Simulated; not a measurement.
# GaFe3: parallel and opposed starts, part 2 of 2

Wanted: the moments of GaFe3 and the energy of each order that was tried.

Plane-wave spin-polarised DFT; first run at LDA; each input names its own settings.

So far, largest site moment (μB): step 2 (order 1, typed as ferro +++) 2.39; step 3 (run 2 (ferri +−−)) 2.39; step 4 (order 3, typed as antiferro q=(0,1/2,1/2) +−+−−+) 2.27.

### Step 5. Order 4, typed as antiferro q=(0,0,1/2) +−+−−+

Level of this step: LDA; plane-wave spin-polarised DFT, collinear, default PAW files, self-consistent single point.

This order needs a doubled cell of 8 atoms.

This run holds the same structure in another cell (b 8.179 → 4.089 Å, c 7.083 → 8.179 Å, α 30.0 → 60.0°, β 54.7 → 60.0°).

input.yaml reads:

```yaml
crystal:
  lattice:
    - [0.0, 2.891594, 2.891594]
    - [2.891594, 0.0, 2.891594]
    - [5.783188, 5.783188, 0.0]
  atoms:
    - { symbol: Ga, position: [0.0, 0.0, 0.0] }
    - { symbol: Ga, position: [0.0, 0.0, 0.5] }
    - { symbol: Fe, position: [0.5, 0.5, 0.25], spin: 2.8 }
    - { symbol: Fe, position: [0.5, 0.5, 0.75], spin: -2.8 }
    - { symbol: Fe, position: [0.75, 0.75, 0.375], spin: 2.8 }
    - { symbol: Fe, position: [0.75, 0.75, 0.875], spin: -2.8 }
    - { symbol: Fe, position: [0.25, 0.25, 0.125], spin: -2.8 }
    - { symbol: Fe, position: [0.25, 0.25, 0.625], spin: 2.8 }
magnetization:
  spin_polarized: true
kpoints:
  mp_grid: { grid: [14, 14, 7] }
hamiltonian:
  xc: lda
scf:
  occupations: { method: fermi_dirac, width: 0.15 }
  lower_state_search: "off"
checkpoint:
  write: ground.run
  compress: false
  write_wavefunctions: false
  write_every: 100000
```

The run is started by

```sh
> dft run input.yaml --threads 2 --pin off --max-ram 5120MiB --backend cpu --events-out ev --progress --plain --runs-dir out
```

Numbers of over 12 decimals in the logs are rounded to 6 here.

The program printed:

```text
band count auto-derived: 85 (N_el = 122.0; filled up to band 61; 84 by the electrons, moments and atoms)
Engine: dft, aarch64-unknown-linux-gnu
Pseudopotentials: kind: paw
Pseudopotential: Ga, paw, valence charge 13, recommended cutoff 420 eV (normal), Ga.paw
Pseudopotential: Fe, paw, valence charge 16, recommended cutoff 420 eV (normal), Fe.paw
Functional definition: SPW92
  exchange = slater_x
  correlation = pw_c
Crystal: 8 atoms, lattice volume = 96.710 Å³
Basis set: ecut = 420 eV, 1901 PW (Γ)
[...]
SCF iter  48: F=—  HF=-33933.914716 eV  |F-HF|=—  |Δ(HF+E_count)|=   2.93e-3  Δρ=9.51e-4 (↑9.51e-4 ↓9.51e-4)  dr2=1.32e-3  dr2_m=5.89e-4  M=0.000 μB ∫|m|=10.010 μB  ethr=2.68e-8  ⟨swp⟩=1.5  Hψ=43548  notcnv=0
Mixer restart at iter 48: flushing history
iteration 48: the SCF's residuals had fallen too slowly under its mixing. It goes on by minimising its free energy, and can end on another state than longer mixing would; under `scf.algorithm: density_mixing` no SCF does so, but by `scf.convergence.dm_fallback`
```

Elapsed: 6.3 min, on 2 threads of Arm Neoverse V1, shared host; peak memory 1.9 GiB.

Residual by cycle:

cycle, log10 residual and a bar from the least value:
```
        1        0.5 ##############################
        5       -0.8 #####################
       10       -2.8 ########
       14        0.0 ###########################
       18       -2.3 ############
       22       -3.0 #######
       27       -3.1 ######
       31       -3.7 ##
       35       -2.6 ##########
       39       -4.0 
       44       -2.7 #########
       48       -2.9 ########
```

The run was cut off at its time limit.

After 48 cycles the residual stands at 0.0013.

### Step 6. Start 5: antiferro q=(0,1/2,1/2) +−+−+−

A self-consistent run from these starting moments shows which magnetic state they lead to.

This order needs a doubled cell of 8 atoms.

input.yaml, the sections that differ from step 5:

```yaml
crystal:
  lattice:
    - [0.0, 2.891594, 2.891594]
    - [5.783188, 0.0, 5.783188]
    - [5.783188, 2.891594, 2.891594]
  atoms:
    - { symbol: Ga, position: [0.0, 0.0, 0.0] }
    - { symbol: Ga, position: [0.0, 0.5, 0.0] }
    - { symbol: Fe, position: [0.5, 0.0, 0.5], spin: 2.8 }
    - { symbol: Fe, position: [0.5, 0.5, 0.5], spin: -2.8 }
    - { symbol: Fe, position: [0.75, 0.0, 0.75], spin: 2.8 }
    - { symbol: Fe, position: [0.75, 0.5, 0.75], spin: -2.8 }
    - { symbol: Fe, position: [0.25, 0.0, 0.25], spin: 2.8 }
    - { symbol: Fe, position: [0.25, 0.5, 0.25], spin: -2.8 }
kpoints:
  mp_grid: { grid: [14, 7, 14] }
# magnetization, hamiltonian, scf, checkpoint: as in step 5
```

The program printed:

```text
[...]
Crystal: 8 atoms, lattice volume = 96.710 Å³
Basis set: ecut = 420 eV, 1891 PW (Γ), FFT grids on a1, a2−a3, −a1+a3
Bands: 85, of which v1, the nominal top of the filled ones, is band 61 counted from 1 (60 counted from 0)
Symmetry: 8 space group operations
[...]
k-points: 256 of 1372
[...]
Starting moments: Σ|m| = 16.8 μB on 6 of 8 sites
[...]
Per-site moments (μB) at R_I (Å): [(0.00125952, 1.032980), (-0.00125952, 1.032980), (2.430310, 1.032980), (-2.430310, 1.032980), (0.00184816, 1.032980), (-0.00184816, 1.032980), (0.00184816, 1.032980), (-0.00184816, 1.032980)]
Free energy (F): -33933.775875 eV
[...]
Internal energy: -33932.953666 eV  (E = F + TS)
E sigma→0 (E₀):  -33933.364770 eV
Entropy (-TS):   -0.822209 eV (-102.776 meV/atom)
Fermi energy:    16.687616 eV
[...]
[key lines of the parts left out:]
SCF converged after 35 iterations
Magnetization: 0.0000 μB (61.0000 up, 61.0000 down)
```

Wall time 3.6 min (2 threads); peak memory 2.2 GiB.

The run ends antiferromagnetic, with moments up to 2.43 μB; some typed moments fell under 0.15 μB, 77.3 meV an atom above the first run in free energy.

### Step 7. Start 6: antiferro q=(0,0,1/2) +−+−+−

The cell is doubled to 8 atoms to hold this order.

This run holds the same structure in another cell (b 8.179 → 4.089 Å, c 7.083 → 8.179 Å, α 30.0 → 60.0°, β 54.7 → 60.0°).

input.yaml, the sections that differ from step 6:

```yaml
crystal:
  lattice:
    - [0.0, 2.891594, 2.891594]
    - [2.891594, 0.0, 2.891594]
    - [5.783188, 5.783188, 0.0]
  atoms:
    - { symbol: Ga, position: [0.0, 0.0, 0.0] }
    - { symbol: Ga, position: [0.0, 0.0, 0.5] }
    - { symbol: Fe, position: [0.5, 0.5, 0.25], spin: 2.8 }
    - { symbol: Fe, position: [0.5, 0.5, 0.75], spin: -2.8 }
    - { symbol: Fe, position: [0.75, 0.75, 0.375], spin: 2.8 }
    - { symbol: Fe, position: [0.75, 0.75, 0.875], spin: -2.8 }
    - { symbol: Fe, position: [0.25, 0.25, 0.125], spin: 2.8 }
    - { symbol: Fe, position: [0.25, 0.25, 0.625], spin: -2.8 }
kpoints:
  mp_grid: { grid: [14, 14, 7] }
# magnetization, hamiltonian, scf, checkpoint: as in step 6
```

The program printed:

```text
[...]
Crystal: 8 atoms, lattice volume = 96.710 Å³
Basis set: ecut = 420 eV, 1901 PW (Γ)
Bands: 85, of which v1, the nominal top of the filled ones, is band 61 counted from 1 (60 counted from 0)
Symmetry: 12 space group operations
[...]
k-points: 144 of 1372
[...]
Starting moments: Σ|m| = 16.8 μB on 6 of 8 sites
[...]
Per-site moments (μB) at R_I (Å): [(-1.281055248612795e-17, 1.032980), (8.5792820963606e-18, 1.032980), (2.356214, 1.032980), (-2.356214, 1.032980), (1.511077, 1.032980), (-1.511077, 1.032980), (1.511077, 1.032980), (-1.511077, 1.032980)]
Free energy (F): -33934.084626 eV
[...]
Internal energy: -33933.412507 eV  (E = F + TS)
E sigma→0 (E₀):  -33933.748567 eV
Entropy (-TS):   -0.672119 eV (-84.015 meV/atom)
Fermi energy:    16.745023 eV
[...]
[key lines of the parts left out:]
SCF converged after 23 iterations
Magnetization: 0.0000 μB (61.0000 up, 61.0000 down)
```

Elapsed: 75 s, on 2 threads; peak memory 1.4 GiB; 2.5 min of CPU time.

The run ends antiferromagnetic, with moments up to 2.36 μB, 38.8 meV an atom above the first run in free energy.

### Step 8. Ranking

Lowest of the starts tried; no proof of the ground state; «order kept» is no where a typed moment turned over or fell under 0.15 μB. Ranking, by row:

```tsv
typed order	final state	order kept	energy over the lowest (meV an atom)	energy (meV a magnetic atom)	largest moment (μB)	net moment (μB a cell)	atoms
ferro +++	ferromagnetic	yes	0	0	2.388	5.989	4
ferri +--	ferromagnetic	no	0	0	2.388	5.989	4
antiferro q=(0,0,1/2) +-+-+-	antiferromagnetic	yes	38.75	51.67	2.356	0	8
antiferro q=(0,1/2,1/2) +-+--+	antiferromagnetic	yes	58.67	78.22	2.271	0	8
antiferro q=(0,1/2,1/2) +-+-+-	antiferromagnetic	no	77.35	103.1	2.43	0	8
```

### Step 9. Do the couplings give these energies?

Couplings from a run on the lowest state (constrained moments), for some of the shells:

```tsv
pair	distance (Å)	mean J (meV)	range within the shell (meV)
Fe–Fe	2.50	19.6	0
Fe–Fe	2.89	5.93	0
Fe–Fe	4.09	-0.569	0.99
Fe–Fe	4.80	0.405	0
Fe–Fe	5.01	-2.74	2.4
Fe–Fe	5.78	-0.842	1.8
Fe–Fe	6.30	0.501	0
Fe–Fe	6.47	0.0267	0
```

With E = −Σ J e·e over ordered pairs, summed pair by pair out to 7.51 Å, the orders cost (meV a magnetic atom):

```tsv
typed order	self-consistent	from the couplings
ferro +++	0.0	0.0
antiferro q=(0,0,1/2) +-+-+-	51.7	56.8
antiferro q=(0,1/2,1/2) +-+--+	78.2	88.8
```

### Step 10. Results

| Item | Value |
| --- | --- |
| lowest state found | ferromagnetic (typed ferro +++) |
| largest site moment in that state | 2.39 μB |
| net moment a cell in that state | 5.99 μB |
| next state | antiferromagnetic, 51.7 meV a magnetic atom higher |

What this shows: Of the runs that finished, the ferromagnetic state from the start «ferro +++» lies lowest, with moments up to 2.39 μB, 52 meV a magnetic atom below the next, an antiferromagnetic state. 2 of 5 starts lost or turned typed moments, so their energies belong to the state reached, not the one typed. The couplings rank the orders as the self-consistent runs do; the largest miss is 10.6 meV, on an order at 78.2 meV. Not in the ranking, since the run did not finish: «antiferro q=(0,0,1/2) +−+−−+».

Caveats: Only free energies at a smearing of 0.15 eV are compared; with states at the Fermi level the differences shift at zero width. Only the starts of this study were tried, which is no proof of the ground state: further patterns and wavevectors are not in the ranking. The cell is a computed entry of a database, at its computed volume; whether it is the phase that this substance takes at low temperature was not checked, so the results belong to this structure alone. The program's own search for lower states was off in the run that this rests on.

[Logs and program files are shortened in this print: banners, set-up blocks, solver, clock and traceback lines can be left out without a mark of their own.]

[Logs are printed without paths, hosts, clocks, repeated set-up lines and the standing remarks that a program may print on its own settings, such as how far it seeks lower states.]

[Hosts, paths, dates, database ids (printed as entryN), source tags and the programs' standing remarks are cut or masked in the printed files.]

[Where a cell is said to come from a database of computed structures, the database is the Materials Project.]
